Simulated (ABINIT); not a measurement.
# SnS2 (Berndtite-2T): G0W0 in ABINIT against the screening cutoff in the self-energy

Aim: move the screening cutoff in the self-energy of a G0W0 run on SnS2 (Berndtite-2T) over a wide range.

Program: ABINIT 10.8.3. Level of theory: PBE and many-body steps on it, plane waves. Results are calculated unless marked as measured.

Most raw output is cut from this account.

The database entry behind the starting cell differs from later determinations by our own check (c about 0.5 % short), so it need not match the best structure at ambient conditions.

## 1. The starting structure

The structure is trigonal, space group P-3m1 (No. 164). The conventional cell has a = 3.639 Å, b = 3.639 Å, c = 5.868 Å, α = 90.00°, β = 90.00°, γ = 120.00°. Nearest to Sn lie 6 S at 2.56 Å. S has 3 Sn at 2.56 Å nearest. Farther neighbours and most contacts between anions are not listed.

The cell and positions come from the Crystallography Open Database and are kept as given unless a step says otherwise.

## 2. Screening, 3×3×2 mesh, 445 bands, screening to 272.1 eV

This step: ABINIT 10.8.3; RPA screening on PBE, plane waves, norm-conserving pseudopotentials.

The RPA dielectric matrix is built and inverted for each q.

File run.abi:

```
acell 3*1.0 Angstrom
rprim 
  3.639000000016 -0.000000000004 0.000000000000
  -1.819500000005 3.151466444388 0.000000000000
  0.000000000000 0.000000000000 5.868000000000
ntypat 2
znucl 50 16
natom 3
typat 1 2 2
xred 
  0.000000000000 0.000000000000 0.000000000000
  0.333333333333 0.666666666667 0.250000000000
  0.666666666667 0.333333333333 0.750000000000
pp_dirpath "pseudos"
pseudos "Sn.upf, S.upf"
ecut 32
ngkpt 3 3 2
nshiftk 1
shiftk 0 0 0
kptopt 1
chksymbreak 0
istwfk *1
occopt 1
irdwfk 1
optdriver 3
nband 445
ecuteps 10
inclvkb 2
awtr 1
symchi 1
indata_prefix "in"
outdata_prefix "out"
tmpdata_prefix "tmp"
```

The run is started by

```sh
$ OMP_NUM_THREADS=1 mpirun -n 8 abinit run.abi > log
```

The job ended after 2.1 min (8 MPI ranks of Intel Xeon Platinum 8488C (Sapphire Rapids), shared host; peak memory 2.3 GiB; 17 min of CPU time).

This step gave:

```yaml
eps_infinity_with_local_fields_on_this_mesh_along_the_program_s_q_direction: 11.00
the_same_without_local_fields: 12.82
plasma_frequency: 23.08 eV
plane_waves_in_the_screening_matrix: 687
```

Local fields lower ε∞ by 14 %. On a Γ-centred mesh this coarse the value itself is usually too large, while a short band sum pulls it down.

## 3. 1 Ha

This step: G0W0 on PBE, plane waves, norm-conserving pseudopotentials.

run.abi, as its differences from that of step 2:

```diff
@@ -24,8 +24,17 @@
 irdwfk 1
-optdriver 3
+optdriver 4
 nband 445
-ecuteps 10
-inclvkb 2
-awtr 1
-symchi 1
+gwcalctyp 0
+ecutsigx 32
+symsigma 1
+nkptgw 2
+kptgw 
+  0.0000000000 0.0000000000 0.0000000000
+  0.3333333333 0.0000000000 0.5000000000
+bdgw 
+  11 15
+  12 15
+ecuteps 1
+irdscr 1
+ppmodel 1
 indata_prefix "in"
```

Run time: 6.1 s. Hardware: 8 MPI ranks; peak memory 0.44 GiB.

Numbers from this step:

```yaml
g0w0_gap_on_the_points_computed: 2.555 eV
starting_gap_on_the_mesh: 1.890 eV
k_of_the_valence_top: 0, 0, 0
k_of_the_conduction_bottom: 0.3333, 0, 0.5
z_at_the_valence_top: 0.798
z_at_the_conduction_bottom: 0.814
least_direct_g0w0_gap_on_the_computed_points: 2.607 eV
```

## 4. 2 Ha

run.abi, as its differences from that of step 3:

```diff
@@ -36,3 +36,3 @@
   12 15
-ecuteps 1
+ecuteps 2
 irdscr 1
```

Wall time 6.4 s (8 MPI ranks); peak memory 1.3 GiB.

Numbers from this step:

| Quantity | Value |
| --- | --- |
| G0W0 gap on the points computed | 2.520 eV |
| starting gap on the mesh | 1.890 eV |
| k of the valence top | 0, 0, 0 |
| k of the conduction bottom | 0.3333, 0, 0.5 |
| Z at the valence top | 0.783 |
| Z at the conduction bottom | 0.802 |
| least direct G0W0 gap on the computed points | 2.578 eV |

## 5. 3.5 Ha

The self-energy is evaluated for the states that the input lists, and the levels follow from it, in one-shot runs by the linearised quasiparticle equation.

run.abi, as its differences from that of step 4:

```diff
@@ -36,3 +36,3 @@
   12 15
-ecuteps 2
+ecuteps 3.5
 irdscr 1
```

It took 11 s on 8 MPI ranks; peak memory 1.5 GiB; 88 s of CPU time.

This step gave:

```yaml
g0w0_gap_on_the_points_computed: 2.564 eV
starting_gap_on_the_mesh: 1.890 eV
k_of_the_valence_top: 0, 0, 0
k_of_the_conduction_bottom: 0.3333, 0, 0.5
least_direct_g0w0_gap_on_the_computed_points: 2.672 eV
```

The gap on the mesh goes from 1.89 eV to 2.56 eV, a correction of +0.67 eV.

## 6. 5 Ha

run.abi, as its differences from that of step 5:

```diff
@@ -36,3 +36,3 @@
   12 15
-ecuteps 3.5
+ecuteps 5
 irdscr 1
```

The job ended after 22 s (8 MPI ranks; peak memory 1.9 GiB).

Numbers from this step:

```
G0W0 gap on the points computed              : 2.626 eV
starting gap on the mesh                     : 1.890 eV
k of the valence top                         : 0, 0, 0
k of the conduction bottom                   : 0.3333, 0, 0.5
least direct G0W0 gap on the computed points : 2.716 eV
```

Against the run before, the gap moves by +0.062 eV.

## 7. 7.5 Ha

run.abi, as its differences from that of step 6:

```diff
@@ -36,3 +36,3 @@
   12 15
-ecuteps 5
+ecuteps 7.5
 irdscr 1
```

Wall time 83 s (8 MPI ranks); peak memory 2.5 GiB.

Numbers from this step:

```
G0W0 gap on the points computed              : 2.662 eV
starting gap on the mesh                     : 1.890 eV
k of the valence top                         : 0, 0, 0
k of the conduction bottom                   : 0.3333, 0, 0.5
least direct G0W0 gap on the computed points : 2.736 eV
```

Against the run before, the gap moves by +0.036 eV.

## 8. 10 Ha

run.abi, as its differences from that of step 7:

```diff
@@ -36,3 +36,3 @@
   12 15
-ecuteps 7.5
+ecuteps 10
 irdscr 1
```

Wall time 1.9 min (8 MPI ranks); peak memory 3.3 GiB; 15 min of CPU time.

This step gave:

```yaml
g0w0_gap_on_the_points_computed: 2.667 eV
starting_gap_on_the_mesh: 1.890 eV
k_of_the_valence_top: 0, 0, 0
k_of_the_conduction_bottom: 0.3333, 0, 0.5
least_direct_g0w0_gap_on_the_computed_points: 2.735 eV
```

Against the run before, the gap moves by +0.005 eV.

## 9. The runs together

Times are wall times on 8 MPI ranks of Intel Xeon Platinum 8488C (Sapphire Rapids), shared host, good to a factor of about two. A run's time includes the screening step that it read.

```tsv
run	mesh	bands	screening cutoff (eV)	DFT gap (eV)	gap on the mesh (eV)	direct (eV)	ε∞ used	time
1 Ha	3×3×2	445	27.2	1.890	2.555	2.607	11.00	2.2 min
2 Ha	3×3×2	445	54.4	1.890	2.520	2.578	11.00	2.2 min
3.5 Ha	3×3×2	445	95.2	1.890	2.564	2.672	11.00	2.3 min
5 Ha	3×3×2	445	136.1	1.890	2.626	2.716	11.00	2.5 min
7.5 Ha	3×3×2	445	204.1	1.890	2.662	2.736	11.00	3.5 min
10 Ha	3×3×2	445	272.1	1.890	2.667	2.735	11.00	4 min
```

## 10. Outcome

| Item | Value |
| --- | --- |
| 1 Ha | 2.555 eV |
| 2 Ha | 2.520 eV |
| 3.5 Ha | 2.564 eV |
| 5 Ha | 2.626 eV |
| 7.5 Ha | 2.662 eV |
| 10 Ha | 2.667 eV |
| known limits | not at the basis limit; exchange with frozen shells missing; no spin-orbit coupling; coarse k mesh |

The setting moved: screening cutoff in the self-energy. From 1 Ha to 10 Ha the gap moves by +0.11 eV, not steadily: it passes through 2.52 eV. It holds to 0.03 eV from 7.5 Ha on. Bands and screening cutoff are coupled, so a series along one setting does not show full convergence. Bands and cutoff are finite, so the gap is not at the basis limit. The miss can reach some tenths of an eV and take either sign; the mesh is an error of its own. In the G0W0 runs levels were corrected at 2 k points alone, so a gap called «on the mesh» is the least over those, and an edge elsewhere would be missed. The 3×3×2 mesh is coarse for this cell, which bears on the long-range parts of exchange and screening. The norm-conserving file of at least one element keeps a d shell over frozen s and p shells of the same row. Exchange with those shells is missing from the self-energy, an error of 0.3 to 0.9 eV in cases checked, whose sign depends on which edge lies on those atoms. The many-body steps are scalar-relativistic: spin-orbit coupling is not in them.

[Paths, hosts, dates, memory and timing lines, banners, echoed tables and standing remarks are left out of the program output.]

[Logs are printed without paths, hosts, clocks, repeated set-up lines and the standing remarks that a program may print on its own settings, such as how far it seeks lower states.]

[Runs of the session that timed out or met a known fault of the program may be left out.]

[Hosts, paths, dates, database ids (printed as entryN), source tags and the programs' standing remarks are cut or masked in the printed files.]

[G0W0 gaps are taken among the corrected bands and points alone; a level outside them can change the order at an edge.]

[Where the unnamed code stands beside ABINIT at settings called matched, ABINIT's density can come from a denser mesh and the files from another edition; pairs whose starting gaps differed by over 0.03 eV were left out, so agreement reads better than it is.]
